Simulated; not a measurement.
# A ladder of settings on fluorite-type ScH2, an end member of the LuH2–ScH2 series (96 atoms), part 2 of 2

Aim: see how far forces, energy and pressure of fluorite-type ScH2, an end member of the LuH2–ScH2 series (96 atoms) move when the settings change, and what each change costs. A setting counts as converged where the r.m.s. difference of forces stays under 1 % of the r.m.s. force.

Kohn-Sham DFT, PBE, PAW (set soft_2), plane waves.

So far. Step 8 (Functional PBEsol): Forces differ from the reference by 2.0 meV/Å r.m.s., 1.4 % of their size; the pressure by -3.0 GPa. Step 9 (Other settings): Forces differ from the reference by 43 meV/Å r.m.s., 31 % of their size; the pressure by +0.48 GPa. The model changes along with numerical settings, so these numbers mix the two.

### Step 11. The reference in detail (continued)

Valence density in the ac plane at fractional y = 0.122, with atoms of H within 0.2 Å of it. It is the smooth field of the valence electrons, not physical close to the nuclei.

Ten even steps from '_' (0.1 e/Å³) to '@' (1.5 e/Å³), each cell a mean:
```
______________________________________________________
____..::::________::::..________::::..______..::::..__
__..==@@++..____..**@@==..____..**@@--______::%%##::__
____::++--..____..==++--______..==**::______::++++..__
______..__________....__________....__________....____
______________________________________________________
______________________________________________________
____..::..________::--..________::::..______..::::..__
__..==@@++..____..++@@++..____::**@@--______::%%%%::__
__..--**--..______--**--..____..==++::______::++++::__
______..____________..__________....__________....____
______________________________________________________
______________________________________________________
____..::::________::::..______..::::..______..::::..__
__..==@@++..____..**@@--______::**@@--______::%%##::__
____::++--..____..==**--______..==++::______::++++..__
______....________....__________....__________....____
______________________________________________________
______________________________________________________
____..::::________::--..________::::..______..::::..__
__..==@@++..____..++@@==..____::##@@::______::%%%%::__
____--**--..____..--++--______..==**::______..++==..__
______..____________..__________....__________....____
______________________________________________________
```
Columns run along a (9.6 Å), rows up along c (9.6 Å). Atoms in or near the plane, at fractional coordinates: H at (0.12, 0.12), H at (0.38, 0.13), H at (0.37, 0.37), H at (0.12, 0.38), H at (0.12, 0.62), H at (0.38, 0.63), H at (0.37, 0.88), H at (0.12, 0.88), H at (0.62, 0.12), H at (0.88, 0.13), H at (0.88, 0.37), H at (0.63, 0.37), H at (0.63, 0.63), H at (0.88, 0.62) and more.

ELF in the ac plane at fractional y = 0.122, with atoms of H within 0.2 Å of it. It is the smooth field of the valence electrons, not physical close to the nuclei.

Ten even steps from '0' (0.07) to '9' (1.00), each cell a mean:
```
002431000342000023100013310
038995115998301589720279961
169998227999613899951499983
159996116999512799941389982
015762001675100377400047730
000110000011000011000001100
002420000242000133100013310
038984003898401599720169961
169997227999713899951499994
159996116999612799941389982
015762002675100267410047730
000110000110000011000001100
002331000231000034200013310
037995114897201589720279961
169997228999613899951499993
159996117999512799941389983
015762002675100367400047740
000100000110000011000001100
002420000342000133100013310
038984004898301699720179961
169997227999713899951499994
159996116999512799941389982
015762002675100367510047630
000110000110000011000001100
```
Columns run along a (9.6 Å), rows up along c (9.6 Å). Atoms in or near the plane, at fractional coordinates: H at (0.12, 0.12), H at (0.38, 0.13), H at (0.37, 0.37), H at (0.12, 0.38), H at (0.12, 0.62), H at (0.38, 0.63), H at (0.37, 0.88), H at (0.12, 0.88), H at (0.62, 0.12), H at (0.88, 0.13), H at (0.88, 0.37), H at (0.63, 0.37), H at (0.63, 0.63), H at (0.88, 0.62) and more.

Mean intrinsic-atomic-orbital charges: H -0.27, Sc +0.54 e. Within 0.4 eV of the Fermi level the largest share is Sc d (96 % of the projected weight).

### Step 12. Distances and neighbours

Bonds and neighbours are counted at the geometry of the runs.

Density 2.85 g/cm³, 9.120 Å³ an atom.

g(r), total and by pair (bins of 0.1 Å):

```tsv
r (Å)	total	H-H	H-Sc	Sc-Sc
1.85	0.00	0.00	0.00	0.00
1.95	0.08	0.00	0.17	0.00
2.05	7.46	0.00	16.80	0.00
2.15	1.47	0.00	3.31	0.00
2.25	0.00	0.00	0.00	0.00
2.35	3.10	6.98	0.00	0.00
2.45	1.97	4.44	0.00	0.00
2.55	0.00	0.00	0.00	0.00
2.65	0.00	0.00	0.00	0.00
2.75	0.00	0.00	0.00	0.00
2.85	0.00	0.00	0.00	0.00
2.95	0.00	0.00	0.00	0.00
3.05	0.00	0.00	0.00	0.00
3.15	0.00	0.00	0.00	0.00
3.25	0.01	0.03	0.00	0.00
3.35	5.54	8.28	0.00	16.70
3.45	2.06	3.10	0.00	6.14
3.55	0.00	0.00	0.00	0.00
3.65	0.00	0.00	0.00	0.00
3.75	0.00	0.00	0.00	0.00
3.85	0.02	0.00	0.05	0.00
3.95	6.65	0.00	15.00	0.00
4.05	0.92	0.47	1.60	0.00
4.15	2.02	4.55	0.00	0.00
4.25	0.03	0.06	0.00	0.00
4.35	0.00	0.00	0.00	0.00
4.45	0.00	0.00	0.00	0.00
4.55	0.00	0.00	0.00	0.00
4.65	0.00	0.00	0.00	0.00
4.75	1.37	2.02	0.00	4.25
4.85	0.53	0.83	0.00	1.46
4.95	0.00	0.00	0.00	0.00
5.05	0.00	0.00	0.00	0.00
5.15	1.50	0.00	3.38	0.00
5.25	3.01	0.53	6.24	0.00
5.35	3.72	8.37	0.00	0.00
5.45	0.11	0.24	0.00	0.00
5.55	0.00	0.00	0.00	0.00
5.65	0.00	0.00	0.00	0.00
5.75	0.10	0.15	0.00	0.29
5.85	4.63	6.85	0.00	14.20
5.95	0.35	0.61	0.00	0.70
6.05	0.00	0.00	0.00	0.00
6.15	1.29	0.00	2.91	0.00
```

Bonds by pair of elements; cutoffs follow the first minimum of g(r), held within bounds set by covalent radii, and pairs that aren't listed don't count as bonded (cutoffs were set anew for this text, so counts can differ from the run's own analysis):

```tsv
pair A-B	cutoff (Å)	bonds	mean length (Å)	spread (Å)	shortest (Å)	B about A	A about B
H-Sc	2.52	256	2.07	0.027	1.98	4	8
```

How many atoms have how many bonded neighbours:

```tsv
element	mean	4	8
H	4	64	0
Sc	8	0	32
```

First main peaks of g(r), for some of the pairs, lie near 2.39 Å (H-H), 2.07 Å (H-Sc) and 3.38 Å (Sc-Sc). Counting bonds as in the table, all H atoms have 4 and all Sc atoms have 8 bonded neighbours.

The surroundings of Sc31, picked at random, nearest first, numbered as they follow in the input and with coordinates relative to it.

```tsv
atom	x	y	z	distance (Å)	bonds	intrinsic-atomic-orbital charge (e)	Fx	Fy	Fz (eV/Å)
Sc31	0.00	0.00	0.00	0.00	8	0.53	0.099	0.076	0.053
H9	-1.19	-1.17	-1.16	2.03	4	-0.27	-0.015	-0.052	-0.160
H26	-1.17	1.18	-1.17	2.04	4	-0.27	-0.072	0.150	-0.077
H5	-1.19	-1.16	1.19	2.04	4	-0.27	-0.066	-0.108	0.096
H36	-1.19	1.19	1.17	2.05	4	-0.27	-0.036	0.016	0.108
H30	1.19	1.17	-1.21	2.06	4	-0.27	0.063	0.127	0.061
H3	1.19	-1.18	1.20	2.06	4	-0.27	0.060	0.012	0.038
H32	1.18	1.19	1.22	2.08	4	-0.27	0.104	-0.020	-0.088
H11	1.23	-1.19	-1.19	2.09	4	-0.27	-0.106	-0.018	0.070
Sc46	0.00	2.37	2.37	3.35	8	0.54	-0.081	0.133	0.348
```

The column of bonds counts only the pairs H-Sc within 2.52 Å; other neighbours, such as metal atoms beside each other in a compound, aren't counted, and periodic images can show an atom twice.

### Step 13. Summary of results

```
free energy per atom        : -723.1940 eV/atom
density                     : 2.851 g/cm³
pressure                    : -0.5238 GPa
r.m.s. force component      : 0.1358 eV/Å
wall time of the 8 DFT runs : 22 min
```

What this shows: Tightening the reference moves its forces by 0.014 % with the preset high at the same cutoff, within the tolerance. No finished run tests a higher cutoff or a denser k-mesh on its own, so convergence there is open, and in a cell without a clear gap sampling can be the largest error. Of the other numerical variants, cutoff 250 eV (4.8 %) and Γ point alone (53 %) lie over 1 %. Among the changes of functional, dispersion, potentials or spin set against this reference that can be judged, functional PBEsol moves the forces most, by 2.0 meV/Å r.m.s. (1.4 %). Left aside here: hamiltonian.hubbard.double_counting = "amf", hamiltonian.hubbard.sites = [{"species": "Sc", "l": "d", "u_eff": 1.0}] and kpoints.mp_grid.shift = [0.5, 0.5, 0.5] (43 meV/Å).

24 levels are partly filled, by over 2 % (on the run's k-points): no clear gap opens at this level. Counting bonds as in the table, all H atoms have 4 and all Sc atoms have 8 bonded neighbours.

What to keep in mind: The geometry was built by rule, was displaced at random and isn't relaxed at this level: its force components are 0.14 eV/Å r.m.s.

Wall times in the study that this comes from, which may hold more runs than are used here (ScH2, 96 atoms), all on 4 threads of Arm Neoverse N1, shared host:

| run | level | k-mesh | cutoff | runs | wall time |
| --- | --- | --- | --- | --- | --- |
| SCF and DOS | PBE | 2×2×2 | 420 eV | 2 | 2.6 min each |
| SCF and DOS (altered settings) | PBE | 1×1×1 | 420 eV | 1 | 15 s |
| SCF and DOS | PBE | 2×2×2 | 800 eV | 1 | 7.6 min |
| SCF and DOS | revPBE | 2×2×2 | 420 eV | 1 | 2.5 min |
| SCF and DOS (altered settings) | PBE | 2×2×2 | 250 eV | 1 | 76 s |
| SCF and DOS | PBEsol | 2×2×2 | 420 eV | 1 | 2.4 min |
| SCF and DOS (altered settings) | PBE+U | 2×2×2 | 420 eV | 1 | 3.2 min |

[Logs are printed without paths, hosts, clocks, repeated set-up lines and the standing remarks that a program may print on its own settings, such as how far it seeks lower states.]

[Hosts, paths, dates, database ids (printed as entryN), source tags and the programs' standing remarks are cut or masked in the printed files.]
